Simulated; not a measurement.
## BiPO4 (P2_1/m): converging the G0W0 gap

How do accuracy and time trade against each other in G0W0 on BiPO4 (P2_1/m)?

Main program and level: unnamed code; G0W0 on r2SCAN, plane waves, PAW.

## (1) The starting structure

Symmetry: P2_1/m, No. 11, monoclinic system. The conventional cell has a = 4.709 Å, b = 7.073 Å, c = 4.871 Å, α = 90.00°, β = 96.24°, γ = 90.00°. Nearest to Bi lie 6 O at 2.18 to 2.51 Å. Nearest to P lie 4 O at 1.53 to 1.55 Å. Nearest to O lie 1 P at 1.55 Å and 1 Bi at 2.18 Å. O has 1 P at 1.53 Å and 1 Bi at 2.37 Å nearest. Nearest to O lie 1 P at 1.54 Å and 2 Bi at 2.36 to 2.51 Å. Farther neighbours and most contacts between anions are not listed.

Geometry: measured cell, ions relaxed with r2SCAN. The runs that relaxed it are not among those shown. Spin-orbit coupling is left out unless a step names it.

## (2) 542 empty bands, screening to 130 eV

Now the one-shot GW correction: screening in the RPA, then the self-energy of the levels asked for. This step takes hard PAW files.

Input file input.yaml:

```yaml
crystal:
  lattice:
    - [4.709, 0.0, 0.0]
    - [0.0, 7.073, 0.0]
    - [-0.5294454425, 0.0, 4.8421409029]
  atoms:
    - { symbol: Bi, position: [0.1651386475, 0.75, 0.1373473353] }
    - { symbol: Bi, position: [0.8348613525, 0.25, 0.8626526647] }
    - { symbol: P, position: [0.3076936841, 0.25, 0.3743770465] }
    - { symbol: P, position: [0.6923063159, 0.75, 0.6256229535] }
    - { symbol: O, position: [0.2364312772, 0.25, 0.6771670798] }
    - { symbol: O, position: [0.7635687228, 0.75, 0.3228329202] }
    - { symbol: O, position: [0.3654192407, 0.75, 0.6056673869] }
    - { symbol: O, position: [0.6345807593, 0.25, 0.3943326131] }
    - { symbol: O, position: [0.175100341, 0.4203599195, 0.2096468278] }
    - { symbol: O, position: [0.824899659, 0.9203599195, 0.7903531722] }
    - { symbol: O, position: [0.824899659, 0.5796400805, 0.7903531722] }
    - { symbol: O, position: [0.175100341, 0.0796400805, 0.2096468278] }
kpoints:
  mp_grid: { grid: [4, 4, 4] }
hamiltonian:
  xc: r2scan
  pseudopotentials: { kind: paw, source: dft }
scf:
  occupations: { method: fixed }
gw:
  n_empty_bands: 542
  ecut_chi: 130.0
  qp_bands: [v4, c4]
  qp_kpoints: band_edges
  screening: { model: contour_deformation }
```

The run is started by

```console
> dft run input.yaml --threads 16 --pin off --max-ram 82944MiB --backend cuda --events-out ev --progress --plain --runs-dir out --devices 1 --max-vram 78GiB
```

Numbers of over 12 decimals in the logs are rounded to 6 here.

What it wrote:

```text
GPUs: using 1 of 1 available (devices: 1).
Engine: dft, aarch64-unknown-linux-gnu
Pseudopotentials: kind: paw
Pseudopotential: Bi, paw, valence charge 23, recommended cutoff 500 eV (normal), Bi.paw
Pseudopotential: P, paw, valence charge 5, recommended cutoff 600 eV (normal), P.paw
Pseudopotential: O, paw, valence charge 6, recommended cutoff 1050 eV (meta_gga), O.paw
Functional definition: r2SCAN
  parameter k0 = 0.174
  parameter k1 = 0.065
  parameter a1 = 4.9479
  exchange = r2scan_x(k0 = k0, k1 = k1, a1 = a1)
  correlation = r2scan_c
[...]
Crystal: 12 atoms, lattice volume = 161.276 Å³
Basis set: ecut = 1050 eV, 12457 PW (Γ), exchange–correlation on 240×360×240 points (64 copies of the dense FFT grid, shifted against one another)
Bands: 64, of which v1, the nominal top of the filled ones, is band 52 counted from 1 (51 counted from 0)
Symmetry: 4 space group operations
Space group: P21/m (ITA 11), of the structure as read, at distance tolerance 5.4e-5 Å
k-points: 30 of 64
Non-local potential: Bi, projectors of the file, l = 0: 3, l = 1: 3, l = 2: 3, l = 3: 2
Non-local potential: P, projectors of the file, l = 0: 2, l = 1: 2, l = 2: 1
Non-local potential: O, projectors of the file, l = 0: 2, l = 1: 2, l = 2: 1
PAW form: soft (Blöchl's): semilocal exchange-correlation on the pseudo side does not see the compensation charge
PAW frozen core: Bi, regenerated for the run's functional (the file was generated under x = pbe(κ = 0.804, μ = 0.219515), c = pbe(β = 0.066725))
PAW frozen core: P, regenerated for the run's functional (the file was generated under x = pbe(κ = 0.804, μ = 0.219515), c = pbe(β = 0.066725))
PAW frozen core: O, regenerated for the run's functional (the file was generated under x = pbe(κ = 0.804, μ = 0.219515), c = pbe(β = 0.066725))
PAW one-centre angular grid: Bi, 590 points (default); XC on 241 of its mesh's 495 points in the sphere
PAW one-centre angular grid: P, 302 points (default); XC on 160 Gauss nodes
PAW one-centre angular grid: O, 302 points (default); XC on 160 Gauss nodes
Initial density: superposition of atomic densities (chi_scale 0.1, normalization cell, long waves kept (reshape's long-wave potential 0.08 eV rms))
Initial wavefunctions: pseudopotential atomic-orbital guess
[...]
Functional: x = r2scan, c = r2scan; τ floored in thin density (d = 2e-4 eV/Å³)
SCF iter   1: F=—  HF=-38245.612830 eV  |F-HF|=—  |Δ(HF+E_count)|=         —  Δρ=1.01e-1  dr2=1.42e1  dr2_τ=5.44e0  ethr=3.10e-3  ⟨swp⟩=4.8  Hψ=7439  notcnv=0  defer=284
preconditioner: auto → Resta (q_TF=auto, 2.536 Å⁻¹)  ε∞=2.9  [insulator: Δε(μ)=4.727 eV  Ē_g=19.999 eV  n_scr=40 (ndim 8)  ℏωp=27.4 eV  f_vac=0.046  ε∞_Penn≈2.9]
SCF iter   2: F=—  HF=-38242.333602 eV  |F-HF|=—  |Δ(HF+E_count)|=    3.28e0  Δρ=4.22e-2  dr2=1.71e0  dr2_τ=1.11e0  ethr=3.10e-3  ⟨swp⟩=3.0  Hψ=3782  notcnv=0  defer=297
SCF iter   3: F=—  HF=-38242.435067 eV  |F-HF|=—  |Δ(HF+E_count)|=   1.01e-1  Δρ=1.74e-2  dr2=2.83e-1  dr2_τ=1.19e-1  ethr=1.64e-3  ⟨swp⟩=2.9  Hψ=3214  notcnv=0  defer=300
SCF iter   4: F=—  HF=-38242.493032 eV  |F-HF|=—  |Δ(HF+E_count)|=   5.80e-2  Δρ=5.53e-3  dr2=2.12e-2  dr2_τ=1.07e-2  ethr=2.72e-4  ⟨swp⟩=3.0  Hψ=3601  notcnv=0  defer=300
SCF iter   5: F=—  HF=-38242.500540 eV  |F-HF|=—  |Δ(HF+E_count)|=   7.51e-3  Δρ=6.95e-4  dr2=5.25e-4  dr2_τ=1.15e-4  ethr=2.03e-5  ⟨swp⟩=2.3  Hψ=2590  notcnv=0  defer=300
SCF iter   6: F=—  HF=-38242.501029 eV  |F-HF|=—  |Δ(HF+E_count)|=   4.89e-4  Δρ=3.58e-4  dr2=1.52e-4  dr2_τ=8.88e-5  ethr=5.05e-7  ⟨swp⟩=2.0  Hψ=3360  notcnv=0  defer=300
SCF iter   7: F=—  HF=-38242.501022 eV  |F-HF|=—  |Δ(HF+E_count)|=   6.95e-6  Δρ=1.50e-4  dr2=2.69e-5  dr2_τ=1.85e-5  ethr=1.46e-7  ⟨swp⟩=2.1  Hψ=2765  notcnv=0  defer=262
SCF iter   8: F=—  HF=-38242.501020 eV  |F-HF|=—  |Δ(HF+E_count)|=   2.57e-6  Δρ=2.69e-5  dr2=1.14e-6  dr2_τ=1.27e-7  ethr=2.59e-8  ⟨swp⟩=2.0  Hψ=2485  notcnv=0  defer=201
SCF iter   9: F=-38242.501020 eV  HF=-38242.501020 eV  |F-HF|=1.09e-8  |Δ(HF+E_count)|=   5.77e-7  Δρ=6.43e-6  dr2=6.34e-8  dr2_τ=1.42e-8  ethr=9.62e-11  ⟨swp⟩=13.0  Hψ=10125  notcnv=0
SCF 1 converged in 9 iterations: F = -38242.501020 eV  dr2 = 6.34e-8
[...]
SCF converged after 9 iterations
[...]
22    56     13.2729   -11.2738    -3.7927   -15.9328  0.8254    14.1460    14.1392  root
    23    49      6.0113   -24.3384     2.9582   -20.7480  0.7942     5.3751     5.3791  root
    23    50      6.0147   -26.4077     4.5476   -21.1458  0.7726     5.2940     5.3003  root
    23    51      6.3659   -26.5341     4.5433   -21.2937  0.7719     5.6627     5.6687  root
    23    52      6.5373   -26.8035     4.5946   -21.5114  0.7739     5.8340     5.8398  root
    23    53     12.3005   -11.0871    -3.6079   -15.5291  0.8298    13.1405    13.1347  root
    23    54     12.5665   -11.2969    -3.5798   -15.7456  0.8264    13.4420    13.4354  root
    23    55     12.8559   -11.6286    -3.6790   -16.1693  0.8268    13.7240    13.7176  root
    23    56     13.0993   -11.1995    -3.7578   -15.8156  0.8268    13.9641    13.9576  root
    24    49      6.0480   -25.6554     4.1046   -20.8498  0.7788     5.3413     5.3470  root
    24    50      6.0830   -26.3071     4.3872   -21.2295  0.7736     5.3868     5.3926  root
    24    51      6.3915   -26.1609     4.2371   -21.2458  0.7768     5.7081     5.7135  root
    24    52      6.5414   -26.3198     4.0766   -21.6180  0.7795     5.9118     5.9161  root
    24    53     11.5247   -10.1890    -3.5806   -14.4919  0.8386    12.2509    12.2470  root
    24    54     11.9536   -10.9052    -3.6694   -15.3775  0.8340    12.7617    12.7566  root
    24    55     12.8219   -11.0272    -3.8211   -15.6678  0.8314    13.6470    13.6414  root
    24    56     13.3053   -11.0159    -3.8158   -15.6927  0.8265    14.1730    14.1662  root
    25    49      6.0243   -26.0691     4.2599   -21.1158  0.7754     5.3251     5.3309  root
    25    50      6.0975   -25.3360     3.8227   -20.8376  0.7821     5.4167     5.4219  root
    25    51      6.3082   -26.3328     4.4724   -21.1439  0.7741     5.5854     5.5917  root
    25    52      6.5419   -26.1430     4.0351   -21.4759  0.7798     5.9055     5.9099  root
    25    53     11.9591   -10.7907    -3.5589   -15.1264  0.8341    12.7405    12.7358  root
    25    54     12.0449   -10.7619    -3.6152   -15.1744  0.8331    12.8472    12.8421  root
    25    55     12.8336   -11.1720    -3.7706   -15.7802  0.8300    13.6772    13.6712  root
[...]
29    49      6.3452   -26.4151     4.4921   -21.2075  0.7746     5.6235     5.6297  root
    29    50      6.3452   -26.4151     4.4921   -21.2075  0.7746     5.6235     5.6297  root
    29    51      6.3873   -25.1724     3.3560   -21.2097  0.7896     5.7770     5.7807  root
    29    52      6.3873   -25.1724     3.3560   -21.2097  0.7896     5.7770     5.7807  root
    29    53     12.3413   -10.8116    -3.5899   -15.1911  0.8329    13.1358    13.1308  root
    29    54     12.3413   -10.8116    -3.5899   -15.1911  0.8329    13.1358    13.1308  root
    29    55     12.7259   -11.3286    -3.7182   -15.9249  0.8273    13.6107    13.6039  root
    29    56     12.7259   -11.3286    -3.7182   -15.9249  0.8273    13.6107    13.6039  root
```

Elapsed: 2.7 min, on 1 × NVIDIA GB200 (shared by 2 runs) with 16 threads of Arm Neoverse V2, shared host; peak memory 9.5 GiB.

Numbers from this step:

| Item | Value |
| --- | --- |
| bands summed | 594 |
| RPA ε∞ on this mesh (eigenvalues) | 3.366, 3.484, 3.782 |
| plane waves in the screening matrix | 543 |
| q-points in the mesh | 64 |
| G0W0 gap on the mesh | 5.709 eV |
| k of the valence top | 0, -0.5, -0.5 |
| k of the conduction bottom | 0, 0, -0.5 |
| starting gap on the mesh | 4.513 eV |
| Z at the valence top | 0.7937 |
| Z at the conduction bottom | 0.8428 |
| least direct G0W0 gap on the computed points | 6.016 eV |

The gap on the mesh goes from 4.51 eV to 5.71 eV, a correction of +1.20 eV. Between the two edge states, bare exchange in place of the xc potential would open the gap by 7.83 eV, and correlation takes back 6.64 eV.

## (3) 1114 empty bands, screening to 210 eV

Another rung: the empty bands reach about as high as the screening cutoff, so the two stay in balance.

input.yaml: that of step 2 with these lines changed.

```diff
@@ -26,4 +26,4 @@
 gw:
-  n_empty_bands: 542
-  ecut_chi: 130.0
+  n_empty_bands: 1114
+  ecut_chi: 210.0
   qp_bands: [v4, c4]
```

What it wrote:

```text
GPUs: using 1 of 1 available (devices: 1).
[...]
Crystal: 12 atoms, lattice volume = 161.276 Å³
Basis set: ecut = 1050 eV, 12457 PW (Γ), exchange–correlation on 240×360×240 points (64 copies of the dense FFT grid, shifted against one another)
Bands: 64, of which v1, the nominal top of the filled ones, is band 52 counted from 1 (51 counted from 0)
[... 1 set-up line as in the run before ...]
[...]
k-points: 30 of 64
[...]
SCF iter   1: F=—  HF=-38245.612830 eV  |F-HF|=—  |Δ(HF+E_count)|=         —  Δρ=1.01e-1  dr2=1.42e1  dr2_τ=5.44e0  ethr=3.10e-3  ⟨swp⟩=4.8  Hψ=7439  notcnv=0  defer=284
[...]
SCF iter   9: F=-38242.501020 eV  HF=-38242.501020 eV  |F-HF|=1.09e-8  |Δ(HF+E_count)|=   5.77e-7  Δρ=6.43e-6  dr2=6.34e-8  dr2_τ=1.42e-8  ethr=9.62e-11  ⟨swp⟩=13.0  Hψ=10125  notcnv=0
SCF 1 converged in 9 iterations: F = -38242.501020 eV  dr2 = 6.34e-8
[...]
SCF converged after 9 iterations
[...]
22    56     13.2729   -11.2738    -3.9492   -15.9328  0.8242    13.9872    13.9827  root
    23    49      6.0113   -24.3384     2.7038   -20.7480  0.7913     5.1166     5.1247  root
    23    50      6.0147   -26.4077     4.2893   -21.1458  0.7697     5.0299     5.0420  root
    23    51      6.3659   -26.5341     4.2794   -21.2937  0.7690     5.3931     5.4049  root
    23    52      6.5373   -26.8035     4.3207   -21.5114  0.7712     5.5543     5.5659  root
    23    53     12.3005   -11.0871    -3.7541   -15.5291  0.8287    12.9923    12.9885  root
    23    54     12.5665   -11.2969    -3.7391   -15.7456  0.8252    13.2804    13.2761  root
    23    55     12.8559   -11.6286    -3.8410   -16.1693  0.8256    13.5597    13.5556  root
[...]
29    53     12.3413   -10.8116    -3.7314   -15.1911  0.8318    12.9926    12.9893  root
    29    54     12.3413   -10.8116    -3.7314   -15.1911  0.8318    12.9926    12.9893  root
    29    55     12.7259   -11.3286    -3.8748   -15.9249  0.8262    13.4519    13.4474  root
    29    56     12.7259   -11.3286    -3.8748   -15.9249  0.8262    13.4519    13.4474  root
```

It took 4.7 min on 1 × NVIDIA GB200 (shared by 2 runs) with 16 threads; peak memory 17 GiB; 15 min of CPU time.

Numbers from this step:

```yaml
bands_summed: 1166
rpa_eps_infinity_on_this_mesh_eigenvalues: 3.350, 3.463, 3.758
plane_waves_in_the_screening_matrix: 1121
q_points_in_the_mesh: 64
g0w0_gap_on_the_mesh: 5.869 eV
k_of_the_valence_top: 0, -0.5, -0.5
k_of_the_conduction_bottom: 0, 0, -0.5
starting_gap_on_the_mesh: 4.513 eV
z_at_the_valence_top: 0.7906
z_at_the_conduction_bottom: 0.8418
least_direct_g0w0_gap_on_the_computed_points: 6.166 eV
```

Against the run with 4×4×4 mesh, 542 empty bands, screening to 130 eV, hard PAW files, the gap moves by +0.16 eV.

## (4) Changing the k mesh: 6×4×6 mesh, 542 empty bands, screening to 130 eV, hard PAW files

Only the mesh changes. It samples the long-range screening, which converges on its own terms. Bands and cutoff differ from the step before, so it is read against an earlier run that matches them.

input.yaml: that of step 3 with these lines changed.

```diff
@@ -19,3 +19,3 @@
 kpoints:
-  mp_grid: { grid: [4, 4, 4] }
+  mp_grid: { grid: [6, 4, 6] }
 hamiltonian:
@@ -26,4 +26,4 @@
 gw:
-  n_empty_bands: 1114
-  ecut_chi: 210.0
+  n_empty_bands: 542
+  ecut_chi: 130.0
   qp_bands: [v4, c4]
```

What it wrote:

```text
GPUs: using 1 of 1 available (devices: 1).
[...]
Crystal: 12 atoms, lattice volume = 161.276 Å³
Basis set: ecut = 1050 eV, 12457 PW (Γ), exchange–correlation on 240×360×240 points (64 copies of the dense FFT grid, shifted against one another)
Bands: 64, of which v1, the nominal top of the filled ones, is band 52 counted from 1 (51 counted from 0)
[... 1 set-up line as in the run before ...]
[...]
k-points: 60 of 144
[...]
53    54     11.9661   -10.8066    -3.6376   -15.2329  0.8346    12.7597    12.7548  root
    53    55     12.8466   -11.1618    -3.7910   -15.7878  0.8303    13.6875    13.6816  root
[...]
59    53     12.3413   -10.8127    -3.5883   -15.1911  0.8329    13.1363    13.1314  root
    59    54     12.3413   -10.8127    -3.5883   -15.1911  0.8329    13.1363    13.1314  root
    59    55     12.7259   -11.3343    -3.7134   -15.9249  0.8274    13.6098    13.6031  root
    59    56     12.7259   -11.3343    -3.7134   -15.9249  0.8274    13.6098    13.6031  root
[key lines of the parts left out:]
SCF converged after 9 iterations
```

Wall time 7.5 min (1 × NVIDIA GB200 (shared by 2 runs) with 16 threads); peak memory 13 GiB; 20 min of CPU time.

This step gave:

- bands summed: 594
- RPA ε∞ on this mesh (eigenvalues): 3.361, 3.484, 3.771
- plane waves in the screening matrix: 543
- G0W0 gap on the mesh: 5.701 eV
- k of the valence top: 0, -0.5, -0.5
- k of the conduction bottom: 0, 0, -0.5
- starting gap on the mesh: 4.513 eV
- least direct G0W0 gap on the computed points: 6.007 eV

Against the run with 4×4×4 mesh, 542 empty bands, screening to 130 eV, hard PAW files, the gap moves by −0.008 eV.

## (5) Convergence and cost

Times are wall times on 1 × NVIDIA GB200 (shared by 2 runs) with 16 threads of Arm Neoverse V2, shared host, good to a factor of about two.

| mesh | files | frequency | bands summed | cutoff (eV) | start (eV) | G0W0 (eV) | time | host memory (GiB) |
| --- | --- | --- | --- | --- | --- | --- | --- | --- |
| 4×4×4 | hard PAW | contour deformation | 594 | 130 | 4.513 | 5.709 | 2.7 min | 9.5 |
| 4×4×4 | hard PAW | contour deformation | 1166 | 210 | 4.513 | 5.869 | 4.7 min | 17 |
| 6×4×6 | hard PAW | contour deformation | 594 | 130 | 4.513 | 5.701 | 7.5 min | 13 |

How the two edges are built up, in eV (the quasiparticle level is the starting level plus Σx plus Σc less Vxc):

```
       run               edge  start      Σx     Σc     Vxc     Z     QP
 594 bands        valence top   6.84  -25.03   3.08  -21.40  0.79   6.29
 594 bands  conduction bottom  11.35   -9.87  -3.56  -14.08  0.84  12.00
1166 bands        valence top   6.84  -25.03   2.81  -21.40  0.79   6.02
1166 bands  conduction bottom  11.35   -9.87  -3.67  -14.08  0.84  11.88
```

## (6) What came out

```json
{"594 bands, 130 eV": "5.709 eV", "1166 bands, 210 eV": "5.869 eV", "estimated limit in bands and cutoff": "6.04 eV", "mesh and start": "4×4×4, r2SCAN"}
```

**Reading.** A line in one over the bands through the two rungs gives 6.04 eV, +0.17 eV from the top rung; with two points alone it is an unchecked estimate. The rungs stand 0.33 eV (594 bands) and 0.17 eV (1166 bands) from it. From 594 to 1166 bands the gap moves by +0.16 eV. Σc changes by −0.27 eV at the valence top and −0.11 eV at the conduction bottom, so the valence edge carries most of the change. On the 6×4×6 mesh in place of 4×4×4 the gap differs by −0.01 eV, of which +0.0001 eV is already in the start. Gaps are over the mesh's points; an edge off the mesh would be missed. Where an edge is built on 6p states of lead, bismuth or thallium, scalar-relativistic gaps usually stand too wide, by a few tenths to over one eV. The many-body steps are scalar-relativistic: spin-orbit coupling is not in them.

[Paths, hosts, dates, memory and timing lines, banners, echoed tables and standing remarks are left out of the program output.]

[Logs are printed without paths, hosts, clocks, repeated set-up lines and the standing remarks that a program may print on its own settings, such as how far it seeks lower states.]

[Runs of the session that timed out or met a known fault of the program may be left out.]

[Cells called generated may have been cut or substituted from an entry of the Crystallography Open Database or the Materials Project.]

[Hosts, paths, dates, database ids (printed as entryN), source tags and the programs' standing remarks are cut or masked in the printed files.]
